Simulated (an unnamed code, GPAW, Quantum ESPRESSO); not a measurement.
# Bands by layer and vacuum level of the (110) face of bcc Ba (4-atom slab), part 3 of 7

Aim: the bands that angle-resolved photoemission would see on the (110) face of bcc Ba (4-atom slab), and the vacuum level. Spin–orbit coupling is left out of the bands unless a step names it.

unnamed code, Quantum ESPRESSO 7.5 and GPAW 26.7.0; DFT, LDA, plane-wave PAW, default files, scalar-relativistic (the session's first sound run).

So far, work function, upper face (eV): step 3 (relaxation) 2.56; step 4 (bands by layer) 2.56.

**5. Quantum ESPRESSO: self-consistent run**

This step: DFT, LDA, plane waves, ultrasoft GBRV pseudopotentials, scalar-relativistic (Quantum ESPRESSO 7.5).

The main run's cell is run in Quantum ESPRESSO, with other potentials, to see which digits hang on the program.

scf.in

```
&control
  calculation = 'scf'
  prefix = 'pes'
  outdir = './tmp'
  pseudo_dir = './pp'
  tprnfor = .true.
/
&system
  ibrav = 0
  nat = 4
  ntyp = 1
  ecutwfc = 40.0
  ecutrho = 200.0
  occupations = 'smearing'
  nbnd = 34
  smearing = 'fd'
  degauss = 0.00367
/
&electrons
  conv_thr = 4e-09
  mixing_beta = 0.3
  electron_maxstep = 120
  mixing_mode = 'local-TF'
/
ATOMIC_SPECIES
Ba 137.3270 ba_lda_v1.uspp.F.UPF
CELL_PARAMETERS angstrom
 4.341385349 -0.000000000 0.000000000
 -5.788513799 4.093097360 0.000000000
 0.000000000 0.000000000 24.634178882
ATOMIC_POSITIONS crystal
Ba -0.000000000 0.000000000 0.703627858
Ba -0.000000000 0.500000000 0.571947320
Ba 0.000000000 0.000000000 0.428052680
Ba -0.000000000 0.500000000 0.296372142
K_POINTS automatic
14 14 1 0 0 0
```

On the command line:

```sh
OMP_NUM_THREADS=1 mpirun -n 8 pw.x -nk 8 -in scf.in > scf.out
```

What it wrote:

```text
Program PWSCF v.7.5 starts

     This program is part of the open-source Quantum ESPRESSO suite
     for quantum simulation of materials; please cite
         "P. Giannozzi et al., J. Phys.:Condens. Matter 21 395502 (2009);
         "P. Giannozzi et al., J. Phys.:Condens. Matter 29 465901 (2017);
         "P. Giannozzi et al., J. Chem. Phys. 152 154105 (2020);
          URL
     in publications or presentations arising from this work. More details at

     Parallel version (MPI & OpenMP), running on       8 processor cores
     Number of MPI processes:                 8
     Threads/MPI process:                     1

     MPI processes distributed on     1 nodes
     15092 MiB available memory on the printing compute node when the environment starts

     Current dimensions of program PWSCF are:
     Max number of different atomic species (ntypx) = 10
     Max number of k-points (npk) =  40000
     Max angular momentum in pseudopotentials (lmaxx) =  4
     Message from routine setup:
     using ibrav=0 with symmetry is DISCOURAGED, use correct ibrav instead

     K-points division:     npool     =       8
     Subspace diagonalization in iterative solution of the eigenvalue problem:
     a serial algorithm will be used

     G-vector sticks info
     --------------------
     sticks:   dense  smooth     PW     G-vecs:    dense   smooth      PW
     Sum        1019     809    277               141211   100971   19833

     Using Slab Decomposition

     bravais-lattice index     =            0
     lattice parameter (alat)  =       8.2040  a.u.
     unit-cell volume          =    2954.0314 (a.u.)^3
     number of atoms/cell      =            4
     number of atomic types    =            1
     number of electrons       =        40.00
     number of Kohn-Sham states=           34
     kinetic-energy cutoff     =      40.0000  Ry
     charge density cutoff     =     200.0000  Ry
     scf convergence threshold =      4.0E-09
     mixing beta               =       0.3000
     number of iterations used =            8  local-TF  mixing
     Exchange-correlation= SLA  PZ   NOGX NOGC
                           (   1   1   0   0   0   0   0)

     celldm(1)=   8.204029  celldm(2)=   0.000000  celldm(3)=   0.000000
     celldm(4)=   0.000000  celldm(5)=   0.000000  celldm(6)=   0.000000

     crystal axes: (cart. coord. in units of alat)
               a(1) = (   1.000000  -0.000000   0.000000 )
               a(2) = (  -1.333333   0.942809   0.000000 )
               a(3) = (   0.000000   0.000000   5.674267 )

     reciprocal axes: (cart. coord. in units 2 pi/alat)
               b(1) = (  1.000000  1.414214 -0.000000 )
               b(2) = (  0.000000  1.060660 -0.000000 )
               b(3) = ( -0.000000 -0.000000  0.176234 )

     PseudoPot. # 1 for Ba read from file:
     ./pp/ba_lda_v1.uspp.F.UPF
     Pseudo is Ultrasoft + core correction, Zval = 10.0
     Generated by new atomic code, or converted to UPF format
     Using radial grid of  907 points,  7 beta functions with:
                l(1) =   0
                l(2) =   0
                l(3) =   1
                l(4) =   1
                l(5) =   2
                l(6) =   2
                l(7) =   3
     Q(r) pseudized with  6 coefficients,  rinner =    1.700   1.700   1.700
                                                       1.700   1.700   1.700
                                                       1.700

     atomic species   valence    mass     pseudopotential
     Ba               10.00   137.32700     Ba( 1.00)

      4 Sym. Ops., with inversion, found ( 2 have fractional translation)

   Cartesian axes

     site n.     atom                  positions (alat units)
         1        Ba     tau(   1) = (   0.0000000   0.0000000   3.9925722  )
         2        Ba     tau(   2) = (  -0.6666667   0.4714045   3.2453817  )
         3        Ba     tau(   3) = (   0.0000000   0.0000000   2.4288851  )
         4        Ba     tau(   4) = (  -0.6666667   0.4714045   1.6816946  )

     number of k points=   100  Fermi-Dirac smearing, width (Ry)=  0.0037

     Number of k-points >= 100: set verbosity='high' to print them.

     Dense  grid:   141211 G-vectors     FFT dimensions: (  40,  64, 216)

     Smooth grid:   100971 G-vectors     FFT dimensions: (  36,  54, 192)

     Check: negative core charge=   -0.000001

     Initial potential from superposition of free atoms

     starting charge      39.9492, renormalised to      40.0000

     negative rho (up, down):  3.932E-01 0.000E+00
     Starting wfcs are   52 randomized atomic wfcs

     Self-consistent Calculation

     iteration #  1     ecut=    40.00 Ry     beta= 0.30
     Davidson diagonalization with overlap
     ethr =  1.00E-02,  avg # of iterations =  2.0

     negative rho (up, down):  3.855E-01 0.000E+00

     total energy              =    -281.37286373 Ry
     estimated scf accuracy    <       0.52879076 Ry

     iteration #  2     ecut=    40.00 Ry     beta= 0.30
     Davidson diagonalization with overlap
     ethr =  1.32E-03,  avg # of iterations =  1.0

     negative rho (up, down):  3.466E-01 0.000E+00

     total energy              =    -281.29434303 Ry
     estimated scf accuracy    <       0.40428292 Ry

     iteration #  3     ecut=    40.00 Ry     beta= 0.30
     Davidson diagonalization with overlap
     ethr =  1.01E-03,  avg # of iterations =  2.1

     negative rho (up, down):  3.637E-01 0.000E+00

     total energy              =    -281.32860170 Ry
     estimated scf accuracy    <       0.03811203 Ry

     iteration #  4     ecut=    40.00 Ry     beta= 0.30
     Davidson diagonalization with overlap
     ethr =  9.53E-05,  avg # of iterations =  6.3

     negative rho (up, down):  3.658E-01 0.000E+00

     total energy              =    -281.32627268 Ry
     estimated scf accuracy    <       0.04008892 Ry

     iteration #  5     ecut=    40.00 Ry     beta= 0.30
     Davidson diagonalization with overlap
     ethr =  9.53E-05,  avg # of iterations =  2.4

     negative rho (up, down):  3.701E-01 0.000E+00

     total energy              =    -281.32771825 Ry
     estimated scf accuracy    <       0.00935468 Ry

     iteration #  6     ecut=    40.00 Ry     beta= 0.30
     Davidson diagonalization with overlap
     ethr =  2.34E-05,  avg # of iterations =  5.1

     negative rho (up, down):  3.646E-01 0.000E+00

     total energy              =    -281.32370988 Ry
     estimated scf accuracy    <       0.01796722 Ry

     iteration #  7     ecut=    40.00 Ry     beta= 0.30
     Davidson diagonalization with overlap
     ethr =  2.34E-05,  avg # of iterations =  6.2

     negative rho (up, down):  3.695E-01 0.000E+00

     total energy              =    -281.32617852 Ry
     estimated scf accuracy    <       0.00332307 Ry

     iteration #  8     ecut=    40.00 Ry     beta= 0.30
     Davidson diagonalization with overlap
     ethr =  8.31E-06,  avg # of iterations =  6.5

     negative rho (up, down):  3.659E-01 0.000E+00

     total energy              =    -281.32388432 Ry
     estimated scf accuracy    <       0.02273754 Ry

     iteration #  9     ecut=    40.00 Ry     beta= 0.30
     Davidson diagonalization with overlap
     ethr =  8.31E-06,  avg # of iterations =  5.9

     negative rho (up, down):  3.664E-01 0.000E+00

     total energy              =    -281.32547958 Ry
     estimated scf accuracy    <       0.00096882 Ry

     iteration # 10     ecut=    40.00 Ry     beta= 0.30
     Davidson diagonalization with overlap
     ethr =  2.42E-06,  avg # of iterations =  7.3

     negative rho (up, down):  3.673E-01 0.000E+00

     total energy              =    -281.32498357 Ry
     estimated scf accuracy    <       0.00249194 Ry

     iteration # 11     ecut=    40.00 Ry     beta= 0.30
     Davidson diagonalization with overlap
     ethr =  2.42E-06,  avg # of iterations =  6.1

     negative rho (up, down):  3.670E-01 0.000E+00

     total energy              =    -281.32529572 Ry
     estimated scf accuracy    <       0.00033879 Ry

     iteration # 12     ecut=    40.00 Ry     beta= 0.30
     Davidson diagonalization with overlap
     ethr =  8.47E-07,  avg # of iterations =  4.0

     negative rho (up, down):  3.667E-01 0.000E+00

     total energy              =    -281.32534288 Ry
     estimated scf accuracy    <       0.00008932 Ry

     iteration # 13     ecut=    40.00 Ry     beta= 0.30
     Davidson diagonalization with overlap
     ethr =  2.23E-07,  avg # of iterations =  2.1

     negative rho (up, down):  3.667E-01 0.000E+00

     total energy              =    -281.32535203 Ry
     estimated scf accuracy    <       0.00000598 Ry

     iteration # 14     ecut=    40.00 Ry     beta= 0.30
     Davidson diagonalization with overlap
     ethr =  1.50E-08,  avg # of iterations =  1.7

     negative rho (up, down):  3.667E-01 0.000E+00

     total energy              =    -281.32535267 Ry
     estimated scf accuracy    <       0.00000027 Ry

     iteration # 15     ecut=    40.00 Ry     beta= 0.30
     Davidson diagonalization with overlap
     ethr =  6.79E-10,  avg # of iterations =  3.2

     negative rho (up, down):  3.667E-01 0.000E+00

     total energy              =    -281.32535271 Ry
     estimated scf accuracy    <       0.00000004 Ry

     iteration # 16     ecut=    40.00 Ry     beta= 0.30
     Davidson diagonalization with overlap
     ethr =  9.19E-11,  avg # of iterations =  2.9

     negative rho (up, down):  3.667E-01 0.000E+00

     End of self-consistent calculation

     Number of k-points >= 100: set verbosity='high' to print the bands.

     the Fermi energy is     2.2605 ev

!    total energy              =    -281.32535273 Ry
     estimated scf accuracy    <          1.8E-09 Ry
     smearing contrib. (-TS)   =      -0.00317937 Ry
     internal energy E=F+TS    =    -281.32217335 Ry

     The total energy is F=E-TS. E is the sum of the following terms:
     one-electron contribution =    -581.22605299 Ry
     hartree contribution      =     294.00116983 Ry
     xc contribution           =    -110.34708899 Ry
     ewald contribution        =     116.24979879 Ry

     convergence has been achieved in  16 iterations

     negative rho (up, down):  3.667E-01 0.000E+00

     Forces acting on atoms (cartesian axes, Ry/au):

     atom    1 type  1   force =     0.00000000    0.00000000    0.00086716
     atom    2 type  1   force =     0.00000000    0.00000000   -0.00655947
     atom    3 type  1   force =     0.00000000    0.00000000    0.00655947
     atom    4 type  1   force =     0.00000000    0.00000000   -0.00086716

     Total force =     0.009357     Total SCF correction =     0.000128

     XML data file, charge density, pseudopotentials, collected wavefunctions

     Called by init_run:

     Called by electrons:

     Called by c_bands:

     Called by *egterg:

     Called by h_psi:

     General routines

     Parallel routines

=------------------------------------------------------------------------------=
   JOB DONE.
=------------------------------------------------------------------------------=
```

Numbers from this step:

- free energy: -3827.6264 eV
- Fermi energy: 2.261 eV

**6. Quantum ESPRESSO: planar potential**

pp.x writes the bare plus Hartree potential and average.x takes its planar mean, whose flat part in the vacuum is the vacuum level.

pp.in

```
&inputpp
  prefix = 'pes'
  outdir = './tmp'
  filplot = 'v.dat'
  plot_num = 11
/
```

average.in

```
1
v.dat
1.0
400
3
3.779
```

On the command line:

```sh
OMP_NUM_THREADS=1 pp.x -in pp.in > pp.out
OMP_NUM_THREADS=1 average.x < average.in > average.out
```

What it wrote:

```text
[banner, memory and clock lines left out]
Program POST-PROC v.7.5 starts

          URL

     ./tmp/pes.save/

     IMPORTANT: XC functional enforced from input :
     Exchange-correlation= PZ
                           (   1   1   0   0   0   0   0)
     Any further DFT definition will be discarded
     Please, verify this is what you really want

     G-vector sticks info

     Check: negative core charge=   -0.000001

     negative rho (up, down):  3.667E-01 0.000E+00

     Calling punch_plot, plot_num =  11
     Writing data to file  v.dat
     Message from routine chdens:
     namelist plot not found or invalid, exiting
```

Hardware: 1 MPI rank.

Numbers from this step:

| Property | Result |
| --- | --- |
| work function, upper face | 2.564 eV |
| work function, lower face | 2.564 eV |

From the Fermi level. The planar mean, electrostatic potential by z:

| z (Å) | planar mean, electrostatic potential (eV) |
| --- | --- |
| 0.0 | 2.56 |
| 0.5 | 2.56 |
| 1.0 | 2.56 |
| 1.5 | 2.56 |
| 2.0 | 2.56 |
| 2.5 | 2.56 |
| 3.0 | 2.55 |
| 3.5 | 2.53 |
| 4.0 | 2.48 |
| 4.5 | 2.37 |
| 5.0 | 2.10 |
| 5.5 | 1.52 |
| 6.0 | 0.189 |
| 6.5 | -2.83 |
| 7.0 | -5.56 |
| 7.5 | -5.65 |
| 8.0 | -3.15 |
| 8.5 | 0.208 |
| 9.0 | 1.11 |
| 9.5 | -0.564 |
| 10.0 | -4.10 |
| 10.5 | -5.69 |
| 11.0 | -4.64 |
| 11.5 | -1.16 |
| 12.0 | 1.27 |
| 12.5 | 1.52 |
| 13.0 | -0.263 |
| 13.5 | -3.86 |
| 14.0 | -5.67 |
| 14.5 | -4.81 |
| 15.0 | -1.47 |
| 15.5 | 0.936 |
| 16.0 | 0.708 |
| 16.5 | -2.13 |
| 17.0 | -5.26 |
| 17.5 | -5.82 |
| 18.0 | -3.78 |
| 18.5 | -0.436 |
| 19.0 | 1.26 |
| 19.5 | 1.99 |
| 20.0 | 2.32 |
| 20.5 | 2.46 |
| 21.0 | 2.52 |
| 21.5 | 2.55 |
| 22.0 | 2.56 |
| 22.5 | 2.56 |
| 23.0 | 2.56 |
| 23.5 | 2.56 |
| 24.0 | 2.56 |
| 24.5 | 2.56 |

(Continued in part 4 of 7.)

[Logs are printed without paths, hosts, clocks, repeated set-up lines and the standing remarks that a program may print on its own settings, such as how far it seeks lower states.]

[Hosts, paths, dates, database ids (printed as entryN), source tags and the programs' standing remarks are cut or masked in the printed files.]

[Maps of the electrostatic potential energy from the unnamed code leave out the sawtooth potential of an applied field or a dipole correction, so their vacuum need not be flat; work functions include it.]
